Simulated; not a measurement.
## NiH2O2: which magnetic order is lowest

Aim: find out whether NiH2O2 carries moments, and which collinear order costs least.

Program: an electronic-structure code. Level of theory: LDA with U = 7.8 eV on Ni d; plane-wave spin-polarised DFT, collinear, default PAW files, self-consistent single point. Results are calculated unless marked as measured.

### 1. The structure

The structure is monoclinic, space group C2/m (No. 12). Conventional cell: a = 5.453 Å, b = 3.173 Å, c = 4.619 Å, α = 90.00°, β = 93.79°, γ = 90.00°. Nearest to Ni lie 6 O at 2.08 to 2.10 Å. H has 1 O at 0.97 Å nearest. Nearest to O lie 1 H at 0.97 Å and 3 Ni at 2.08 to 2.10 Å. Farther neighbours and most contacts between anions are not listed.

### 2. Run 1 (ferro +)

The first start has every moment pointing the same way.

input.yaml reads:

```yaml
crystal:
  lattice:
    - [2.726516, -1.586721, 0.0]
    - [2.726516, 1.586721, 0.0]
    - [-0.305629, 0.0, 4.608637]
  atoms:
    - { symbol: Ni, position: [0.0, 0.0, 0.0], spin: 2.0 }
    - { symbol: H, position: [0.692452, 0.692452, 0.431985] }
    - { symbol: H, position: [0.307548, 0.307548, 0.568015] }
    - { symbol: O, position: [0.68067, 0.68067, 0.221188] }
    - { symbol: O, position: [0.31933, 0.31933, 0.778812] }
magnetization:
  spin_polarized: true
kpoints:
  mp_grid: { grid: [10, 10, 6] }
hamiltonian:
  xc: lda
  hubbard:
    sites: [{ species: Ni, l: d, u_eff: 7.8 }]
    projectors: ortho-atomic
scf:
  occupations: { method: fermi_dirac, width: 0.02 }
checkpoint:
  write: ground.run
  compress: false
  write_wavefunctions: false
  write_every: 100000
```

On the command line:

```
$ dft run input.yaml --threads 4 --pin off --max-ram 8192MiB --backend cpu --events-out ev --progress --plain --runs-dir out
```

Numbers of over 12 decimals in the logs are rounded to 6 here.

The program printed:

```text
Engine: dft, aarch64-unknown-linux-gnu
Pseudopotentials: kind: paw
Pseudopotential: Ni, paw, valence charge 18, recommended cutoff 420 eV (normal), Ni.paw
Pseudopotential: H, paw, valence charge 1, recommended cutoff 420 eV (normal), H.paw
Pseudopotential: O, paw, valence charge 6, recommended cutoff 420 eV (normal), O.paw
Functional definition: SPW92
  exchange = slater_x
  correlation = pw_c
Crystal: 5 atoms, lattice volume = 39.876 Å³
Basis set: ecut = 420 eV, 773 PW (Γ)
Bands: 22, of which v1, the nominal top of the filled ones, is band 16 counted from 1 (15 counted from 0)
Symmetry: 4 space group operations
Space group: C2/m (ITA 12), of the structure as read, at distance tolerance 3.4e-5 Å
Magnetic group: BNS 12.58 (UNI 65), of the structure as read, at distance tolerance 3.4e-5 Å
k-points: 172 of 600
Non-local potential: Ni, projectors of the file, l = 0: 3, l = 1: 2, l = 2: 3, l = 3: 1
Non-local potential: H, projectors of the file, l = 0: 2, l = 1: 1
Non-local potential: O, projectors of the file, l = 0: 2, l = 1: 2, l = 2: 1
PAW form: soft (Blöchl's): semilocal exchange-correlation on the pseudo side does not see the compensation charge
PAW frozen core: Ni, regenerated for the run's functional, and the local potential with it (the file was generated under x = pbe(κ = 0.804, μ = 0.219515), c = pbe(β = 0.066725))
PAW frozen core: O, regenerated for the run's functional, and the local potential with it (the file was generated under x = pbe(κ = 0.804, μ = 0.219515), c = pbe(β = 0.066725))
PAW one-centre angular grid: Ni, 590 points (default); XC on 64 Gauss nodes
PAW one-centre angular grid: H, 110 points (default); XC on 64 Gauss nodes
PAW one-centre angular grid: O, 110 points (default); XC on 64 Gauss nodes
Initial density: superposition of atomic densities (chi_scale 0.1, normalization cell, long waves kept (reshape's long-wave potential 0.15 eV rms))
Starting moments: Σ|m| = 2 μB on 1 of 5 sites
Initial wavefunctions: pseudopotential atomic-orbital guess
Functional: x = slater, c = lda
SCF iter   1: F=—  HF=-6920.538446 eV  |F-HF|=—  |Δ(HF+E_count)|=         —  Δρ=3.50e-1 (↑9.32e-2 ↓3.50e-1)  dr2=6.33e1  dr2_m=6.72e0  M=0.339 μB ∫|m|=0.354 μB  β_m=0.30  ethr=3.10e-3  ⟨swp⟩=4.9  Hψ=32451  notcnv=0
preconditioner: auto → Kerker (q_TF=auto, 2.630 Å⁻¹)  [metal: Δε(μ)=0.006 eV  Ē_g=16.859 eV  σ=0.020 eV  W_gap=0.07  n_scr=14 (ndim 8)  ℏωp=28.8 eV  f_vac=0.003  D(μ)=1.98/eV (n_scr^D=22)]
spin=Collinear: Kerker preconditioning applied to the charge; magnetization (m = ρ↑ − ρ↓) channel mixes plain (no charge-response kernel on spin).
SCF iter   2: F=—  HF=-6911.463042 eV  |F-HF|=—  |Δ(HF+E_count)|=    9.08e0  Δρ=5.75e-2 (↑5.58e-2 ↓5.75e-2)  dr2=4.13e0  dr2_m=4.74e-1  M=1.995 μB ∫|m|=2.000 μB  β_m=1.00  ethr=3.10e-3  ⟨swp⟩=3.7  Hψ=21657  notcnv=0  defer=427
preconditioner: auto → none  [insulator: Δε(μ)=0.054 eV  Ē_g=15.277 eV  σ=0.020 eV  W_gap=0.59  n_scr=14 (ndim 8)  ℏωp=28.8 eV  f_vac=0.001  D(μ)=0.24/eV (n_scr^D=0)  ε∞_Penn≈4.6]
SCF iter   3: F=—  HF=-6910.756924 eV  |F-HF|=—  |Δ(HF+E_count)|=   7.06e-1  Δρ=3.95e-2 (↑2.77e-2 ↓3.95e-2)  dr2=6.28e-1  dr2_m=9.58e-2  M=2.000 μB ∫|m|=2.035 μB  β_m=1.00  ethr=3.10e-3  ⟨swp⟩=2.5  Hψ=15639  notcnv=0  defer=433
SCF iter   4: F=—  HF=-6911.198478 eV  |F-HF|=—  |Δ(HF+E_count)|=   4.42e-1  Δρ=2.69e-2 (↑1.57e-2 ↓2.69e-2)  dr2=1.43e-1  dr2_m=5.08e-2  M=2.000 μB ∫|m|=2.035 μB  β_m=1.00  ethr=1.96e-3  ⟨swp⟩=2.6  Hψ=14207  notcnv=0  defer=451
SCF iter   5: F=—  HF=-6911.783906 eV  |F-HF|=—  |Δ(HF+E_count)|=   5.85e-1  Δρ=1.33e-2 (↑5.41e-3 ↓1.33e-2)  dr2=5.61e-2  dr2_m=1.40e-2  M=2.000 μB ∫|m|=2.029 μB  β_m=1.00  ethr=4.46e-4  ⟨swp⟩=2.7  Hψ=15046  notcnv=0  defer=481
SCF iter   6: F=—  HF=-6912.133453 eV  |F-HF|=—  |Δ(HF+E_count)|=   3.50e-1  Δρ=9.98e-3 (↑3.27e-3 ↓9.98e-3)  dr2=5.20e-2  dr2_m=5.71e-3  M=2.000 μB ∫|m|=2.025 μB  β_m=0.30  ethr=1.75e-4  ⟨swp⟩=2.6  Hψ=12799  notcnv=0  defer=484
Mixer restart at iter 6: flushing history
spin-set hold released at iteration 6 (site moments contracting): the magnetisation degrees of freedom join the quasi-Newton model from the next iteration; the mixer history was flushed
SCF iter   7: F=—  HF=-6912.339481 eV  |F-HF|=—  |Δ(HF+E_count)|=   2.06e-1  Δρ=7.49e-3 (↑3.46e-3 ↓7.49e-3)  dr2=1.50e-2  dr2_m=7.68e-3  M=2.000 μB ∫|m|=2.024 μB  β_m=0.65  ethr=1.62e-4  ⟨swp⟩=2.0  Hψ=11646  notcnv=0  defer=485
SCF iter   8: F=—  HF=-6912.643064 eV  |F-HF|=—  |Δ(HF+E_count)|=   3.04e-1  Δρ=1.54e-2 (↑5.34e-3 ↓1.54e-2)  dr2=1.18e-1  dr2_m=1.05e-2  M=2.000 μB ∫|m|=2.022 μB  β_m=0.51  ethr=4.68e-5  ⟨swp⟩=2.6  Hψ=17124  notcnv=0  defer=487
SCF iter   9: F=—  HF=-6912.613568 eV  |F-HF|=—  |Δ(HF+E_count)|=   2.95e-2  Δρ=3.40e-3 (↑3.40e-3 ↓2.28e-3)  dr2=5.63e-4  dr2_m=2.81e-3  M=2.000 μB ∫|m|=2.019 μB  β_m=0.69  ethr=4.68e-5  ⟨swp⟩=3.1  Hψ=16901  notcnv=0  defer=488
SCF iter  10: F=—  HF=-6912.615431 eV  |F-HF|=—  |Δ(HF+E_count)|=   1.86e-3  Δρ=1.29e-3 (↑7.47e-4 ↓1.29e-3)  dr2=7.27e-4  dr2_m=1.71e-4  M=2.000 μB ∫|m|=2.017 μB  β_m=0.58  ethr=1.76e-6  ⟨swp⟩=2.2  Hψ=16529  notcnv=0  defer=489
SCF iter  11: F=—  HF=-6912.615263 eV  |F-HF|=—  |Δ(HF+E_count)|=   1.68e-4  Δρ=3.60e-4 (↑3.60e-4 ↓2.08e-4)  dr2=3.29e-5  dr2_m=2.25e-5  M=2.000 μB ∫|m|=2.017 μB  β_m=0.54  ethr=1.76e-6  ⟨swp⟩=2.0  Hψ=12534  notcnv=0  defer=489
SCF iter  12: F=—  HF=-6912.615262 eV  |F-HF|=—  |Δ(HF+E_count)|=   5.95e-7  Δρ=1.06e-4 (↑8.14e-5 ↓1.06e-4)  dr2=8.13e-7  dr2_m=3.00e-6  M=2.000 μB ∫|m|=2.017 μB  β_m=0.66  ethr=1.03e-7  ⟨swp⟩=2.0  Hψ=10841  notcnv=0  defer=489
SCF iter  13: F=—  HF=-6912.615264 eV  |F-HF|=—  |Δ(HF+E_count)|=   1.87e-6  Δρ=4.55e-5 (↑4.25e-5 ↓4.55e-5)  dr2=5.03e-7  dr2_m=5.99e-7  M=2.000 μB ∫|m|=2.016 μB  β_m=0.74  ethr=2.54e-9  ⟨swp⟩=2.2  Hψ=11109  notcnv=0  defer=489
SCF iter  14: F=—  HF=-6912.615265 eV  |F-HF|=—  |Δ(HF+E_count)|=   7.33e-7  Δρ=2.08e-5 (↑4.36e-6 ↓2.08e-5)  dr2=3.67e-8  dr2_m=4.31e-8  M=2.000 μB ∫|m|=2.016 μB  β_m=0.87  ethr=3.13e-10  ⟨swp⟩=1.7  Hψ=20897  notcnv=0
SCF iter  15: F=-6912.615266 eV  HF=-6912.615265 eV  |F-HF|=3.14e-8  |Δ(HF+E_count)|=   5.55e-7  Δρ=1.13e-5 (↑5.86e-6 ↓1.13e-5)  dr2=2.09e-8  dr2_m=1.52e-8  M=2.000 μB ∫|m|=2.016 μB  ethr=1.15e-10  ⟨swp⟩=3.0  Hψ=19187  notcnv=0
SCF 1 converged in 15 iterations: F = -6912.615266 eV  dr2 = 2.09e-8
  greatest PAW one-centre occupation: 1.003 electrons in one spin orbital (limit 2), on the Ni atom at site 0 (counted from 0), in its partial waves of l = 1
Symmetry: 2 space group operations
k-points: 304 of 600
Initial density: read from a saved state, or passed on in memory by an earlier SCF of this step, an earlier step, the calling program or the single point that the run made first
Starting moments: Σ|m| = 2 μB on 1 of 5 sites; this step starts from the density that it was given
Initial wavefunctions: those read from a saved state, or passed on in memory by an earlier step or the calling program
iter 1 solved again at ethr=6.53e-11 eV; its pass at ethr=3.13e-6 eV (dr2=2.09e-8 eV) is discarded
SCF iter   1: F=—  HF=-6912.615265 eV  |F-HF|=—  |Δ(HF+E_count)|=         —  Δρ=1.13e-5 (↑5.84e-6 ↓1.13e-5)  dr2=2.09e-8  dr2_m=1.52e-8  M=2.000 μB ∫|m|=2.016 μB  ethr=6.53e-11  ⟨swp⟩=1.0  Hψ=75195  notcnv=0
preconditioner: auto → none  [insulator: Δε(μ)=2.957 eV  Ē_g=15.454 eV  σ=0.020 eV  W_gap=1.00  n_scr=14 (ndim 8)  ℏωp=28.8 eV  f_vac=0.058  D(μ)=0.00/eV (n_scr^D=0)  ε∞_Penn≈4.5]
an SCF along what the orbitals of the run's state read of its open shells (or to have them read: on a GPU, or by another smearing), with 2 of the crystal's symmetry operations given up (304 k-points in place of 172), reached no lower state that the run goes on to. This is no proof of a minimum
SCF converged after 15 iterations
Magnetization: 2.0000 μB (17.0000 up, 15.0000 down)
Absolute magnetization: 2.0146 μB (∫|ρ↑−ρ↓|, with the PAW one-centre terms)
Spin contamination: 0.0018 ħ² per cell (⟨S²⟩ above its minimum at these occupations)
Per-site moments (μB) at R_I (Å): [(1.728599, 0.856502), (0.000847373, 0.400738), (0.000847373, 0.400738), (0.042860, 0.400738), (0.042860, 0.400738)]
Free energy (F): -6912.615266 eV
Harris-Foulkes:  -6912.615265 eV  (|F-HF|=3.14e-8)
Internal energy: -6912.615266 eV  (E = F + TS)
E sigma→0 (E₀):  -6912.615266 eV
Fermi energy:    7.162008 eV
--- Per-component energies (eV) ---
  E_band       = -552.803027
  E_kinetic    = 648.962739
  E_local      = -5801.529729  (includes V_loc(G=0)·N_el)
  E_nonlocal   = 746.278255
  E_hartree    = 2397.634883
  E_xc         = -242.667079
  E_vxc        = -313.047930  (∫ρ·V_xc dr)
  E_hubbard    = 0.987815  (on-site DFT+U / exact-exchange correction)
  E_vhub       = -30.214197  (the Hubbard potential's part of the band-sum identity)
  E_paw        = -1858.408644  (= ΣΔE_a)
  E_vpaw       = -598.515455  (= ΣTr[D̂ρ^β])
  E_aug_tail   = 0.003175  (compensation charges beyond the density's cutoff)
  E_ewald      = -2804.504644
  E_core_change = 0.627963  (= ΣΔE_core)
  E_smearing   = -0.000000  (= −TS)
  E_closure    = -0.000000  (closes the sum)
  Σ components = -6912.615266   (vs F -6912.615266, Δ=0.00e0)
Occupation matrices written to <dir>
```

Run time: 13 s. Hardware: 4 threads of Arm Neoverse V1, shared host; peak memory 1.1 GiB; 44 s of CPU time.

The column dr2 measures how far the density is from self-consistency, as an energy; F and HF (Harris–Foulkes) agree once it is small.

Site moment by atom:

```
atom  site moment (μB)
 Ni1              1.73
  H2              0.00
  H3              0.00
  O4              0.04
  O5              0.04
```

The run ends ferromagnetic, with moments up to 1.73 μB.

### 3. Start 2: antiferro q=(1/2,1/2,1/2) +−

Wavevectors q are in fractions of the reciprocal vectors of the first cell as typed.

Now an order with opposed moments, at the same cutoff and smearing.

The shells start from the occupation matrices of the lowest run so far, in the hope that the orders share one orbital state.

This order needs a doubled cell of 10 atoms.

input.yaml reads:

```yaml
crystal:
  lattice:
    - [5.453032, -3.173442, 0.0]
    - [5.453032, 0.0, 0.0]
    - [2.420887, -1.586721, 4.608637]
  atoms:
    - { symbol: Ni, position: [0.0, 0.0, 0.0], spin: 2.0 }
    - { symbol: Ni, position: [0.5, 0.0, 0.0], spin: -2.0 }
    - { symbol: H, position: [0.7840075, 0.692452, 0.431985] }
    - { symbol: H, position: [0.2840075, 0.692452, 0.431985] }
    - { symbol: H, position: [0.7159925, 0.307548, 0.568015] }
    - { symbol: H, position: [0.2159925, 0.307548, 0.568015] }
    - { symbol: O, position: [0.889406, 0.68067, 0.221188] }
    - { symbol: O, position: [0.389406, 0.68067, 0.221188] }
    - { symbol: O, position: [0.610594, 0.31933, 0.778812] }
    - { symbol: O, position: [0.110594, 0.31933, 0.778812] }
magnetization:
  spin_polarized: true
kpoints:
  mp_grid: { grid: [10, 10, 10] }
hamiltonian:
  xc: lda
  hubbard:
    occupation_matrices:
      a0_more:
        matrix:
          - [0.998, 0.0, 0.0, 0.0001, 0.0]
          - [0.0, 0.9979, 0.0, -0.0002, 0.0]
          - [0.0, 0.0, 0.9979, 0.0, 0.0001]
          - [0.0001, -0.0002, 0.0, 0.9977, 0.0]
          - [0.0, 0.0, 0.0001, 0.0, 0.9978]
      a0_less:
        matrix:
          - [0.996, -0.0034, 0.0, -0.0027, 0.0]
          - [-0.0034, 0.4563, 0.0, -0.4142, 0.0]
          - [0.0, 0.0, 0.4549, 0.0, 0.4179]
          - [-0.0027, -0.4142, 0.0, 0.68, 0.0]
          - [0.0, 0.0, 0.4179, 0.0, 0.6753]
    sites:
      - { site: 0, l: d, u_eff: 7.8, starting_ns: [{ spin: up, occupation_matrix: a0_more }, { spin: down, occupation_matrix: a0_less }] }
      - { site: 1, l: d, u_eff: 7.8, starting_ns: [{ spin: up, occupation_matrix: a0_less }, { spin: down, occupation_matrix: a0_more }] }
    projectors: ortho-atomic
scf:
  occupations: { method: fermi_dirac, width: 0.02 }
  lower_state_search: "off"
checkpoint:
  write: ground.run
  compress: false
  write_wavefunctions: false
  write_every: 100000
```

The program printed:

```text
[...]
Crystal: 10 atoms, lattice volume = 79.752 Å³
Basis set: ecut = 420 eV, 1553 PW (Γ)
Bands: 44, of which v1, the nominal top of the filled ones, is band 32 counted from 1 (31 counted from 0)
Symmetry: 4 space group operations
[...]
k-points: 282 of 1000
[...]
Starting moments: Σ|m| = 4 μB on 2 of 10 sites
Starting magnetic order: antiferromagnet; a translation exchanges its spin sublattices: spin-degenerate at every k-point
[...]
the translation (0.5, 0, 0) carries every atom to within crystal.symmetry.tolerance of an atom of its element with the starting moment reversed, but both spin channels are solved: the dense FFT box has an odd point count along it
SCF iter   1: F=—  HF=-13837.115513 eV  |F-HF|=—  |Δ(HF+E_count)|=         —  Δρ=2.09e-1 (↑2.09e-1 ↓2.09e-1)  dr2=9.05e1  dr2_m=7.41e0  M=-0.000 μB ∫|m|=1.759 μB  β_m=0.30  ethr=3.10e-3  ⟨swp⟩=5.8  Hψ=93700  notcnv=0  defer=85
[...]
SCF iter   2: F=—  HF=-13827.129862 eV  |F-HF|=—  |Δ(HF+E_count)|=    9.99e0  Δρ=6.65e-2 (↑6.65e-2 ↓6.65e-2)  dr2=6.32e0  dr2_m=1.31e0  M=0.000 μB ∫|m|=3.775 μB  β_m=1.00  ethr=3.10e-3  ⟨swp⟩=4.0  Hψ=66723  notcnv=0  defer=2518
[...]
spin=Collinear: Resta preconditioning applied to the charge; magnetization (m = ρ↑ − ρ↓) channel mixes plain (no charge-response kernel on spin).
SCF iter   3: F=—  HF=-13825.462188 eV  |F-HF|=—  |Δ(HF+E_count)|=    1.67e0  Δρ=3.12e-2 (↑3.12e-2 ↓3.12e-2)  dr2=2.91e0  dr2_m=2.46e-3  M=0.000 μB ∫|m|=3.764 μB  β_m=0.30  ethr=3.10e-3  ⟨swp⟩=2.6  Hψ=44438  notcnv=0  defer=3246
[...]
SCF iter  15: F=-13825.229132 eV  HF=-13825.229132 eV  |F-HF|=1.41e-8  |Δ(HF+E_count)|=   7.04e-8  Δρ=2.88e-6 (↑2.88e-6 ↓2.87e-6)  dr2=5.53e-9  dr2_m=2.37e-9  M=0.000 μB ∫|m|=3.861 μB  ethr=2.74e-11  ⟨swp⟩=1.6  Hψ=67051  notcnv=0
SCF 1 converged in 15 iterations: F = -13825.229132 eV  dr2 = 5.53e-9
[...]
SCF converged after 15 iterations
an eigenvalue changed by more than its tolerance at an iteration that met the thresholds in force, so the SCF went on 1 time: the last check found none over its tolerance
Magnetization: 0.0000 μB (32.0000 up, 32.0000 down)
Absolute magnetization: 3.8638 μB (∫|ρ↑−ρ↓|, with the PAW one-centre terms)
[...]
Per-site moments (μB) at R_I (Å): [(1.728174, 0.856502), (-1.728174, 0.856502), (-0.000232302, 0.400738), (0.000232303, 0.400738), (0.000232303, 0.400738), (-0.000232302, 0.400738), (-0.014589, 0.400738), (0.014589, 0.400738), (0.014589, 0.400738), (-0.014589, 0.400738)]
Free energy (F): -13825.229132 eV
[...]
Internal energy: -13825.229132 eV  (E = F + TS)
E sigma→0 (E₀):  -13825.229132 eV
Fermi energy:    7.220315 eV
[...]
--- Specified on-site occupations, and those of the state reported ---
  electrons in the specified blocks: 16.5036 specified, 16.5071 found
  site 1 (l=d) ↑: largest change of an orbital's occupation 0.0016; electrons 3.2625 specified, 3.2627 found; spectral distance 0.0010
  site 0 (l=d) ↓: largest change of an orbital's occupation 0.0016; electrons 3.2625 specified, 3.2627 found; spectral distance 0.0010
[...]
Occupation matrices written to <dir>
```

Run time: 46 s. Hardware: 4 threads; peak memory 1.7 GiB.

Site moment by atom:

```
atom  site moment (μB)
 Ni1              1.73
 Ni2             -1.73
  H3              0.00
  H4              0.00
  H5              0.00
  H6              0.00
  O7             -0.01
  O8              0.01
  O9              0.01
 O10             -0.01
```

The run ends antiferromagnetic, with moments up to 1.73 μB, 0.140 meV an atom above the first run in free energy.

### 4. Start 3: antiferro q=(1/2,1/2,0) +−

A self-consistent run from these starting moments shows which magnetic state they lead to.

The shells start from the occupation matrices of the lowest run so far, in the hope that the orders share one orbital state.

This order needs a doubled cell of 10 atoms.

This run holds the same structure in another cell (c 5.442 → 4.619 Å, α 63.6 → 93.8°, β 57.9 → 93.3°).

input.yaml, the sections that differ from step 3:

```yaml
crystal:
  lattice:
    - [5.453032, -3.173442, 0.0]
    - [5.453032, 0.0, 0.0]
    - [-0.305629, 0.0, 4.608637]
  atoms:
    - { symbol: Ni, position: [0.0, 0.0, 0.0], spin: 2.0 }
    - { symbol: Ni, position: [0.5, 0.0, 0.0], spin: -2.0 }
    - { symbol: H, position: [0.0, 0.692452, 0.431985] }
    - { symbol: H, position: [0.5, 0.692452, 0.431985] }
    - { symbol: H, position: [0.0, 0.307548, 0.568015] }
    - { symbol: H, position: [0.5, 0.307548, 0.568015] }
    - { symbol: O, position: [0.0, 0.68067, 0.221188] }
    - { symbol: O, position: [0.5, 0.68067, 0.221188] }
    - { symbol: O, position: [0.0, 0.31933, 0.778812] }
    - { symbol: O, position: [0.5, 0.31933, 0.778812] }
kpoints:
  mp_grid: { grid: [5, 10, 6] }
# magnetization, hamiltonian, scf, checkpoint: as in step 3
```

The program printed:

```text
[...]
Crystal: 10 atoms, lattice volume = 79.752 Å³
Basis set: ecut = 420 eV, 1565 PW (Γ)
Bands: 44, of which v1, the nominal top of the filled ones, is band 32 counted from 1 (31 counted from 0)
Symmetry: 4 space group operations
[...]
k-points: 96 of 300
[...]
Starting moments: Σ|m| = 4 μB on 2 of 10 sites
[...]
Free energy (F): -13825.229623 eV
[...]
Internal energy: -13825.229623 eV  (E = F + TS)
E sigma→0 (E₀):  -13825.229623 eV
Fermi energy:    7.159167 eV
[...]
--- Specified on-site occupations, and those of the state reported ---
  electrons in the specified blocks: 16.5036 specified, 16.5073 found
[...]
Occupation matrices written to <dir>
[key lines of the parts left out:]
SCF converged after 14 iterations
Magnetization: 0.0000 μB (32.0000 up, 32.0000 down)
```

Run time: 15 s. Hardware: 4 threads; peak memory 0.81 GiB; 54 s of CPU time.

Site moment by atom:

```
atom  site moment (μB)
 Ni1              1.73
 Ni2             -1.73
  H3              0.00
  H4              0.00
  H5              0.00
  H6              0.00
  O7             -0.01
  O8              0.01
  O9             -0.01
 O10              0.01
```

The run ends antiferromagnetic, with moments up to 1.73 μB, 0.0908 meV an atom above the first run in free energy.

(Continued in part 2 of 2.)

[Logs and program files are shortened in this print: banners, set-up blocks, solver, clock and traceback lines can be left out without a mark of their own.]

[Logs are printed without paths, hosts, clocks, repeated set-up lines and the standing remarks that a program may print on its own settings, such as how far it seeks lower states.]

[Hosts, paths, dates, database ids (printed as entryN), source tags and the programs' standing remarks are cut or masked in the printed files.]

[Where a cell is said to come from a database of computed structures, the database is the Materials Project.]
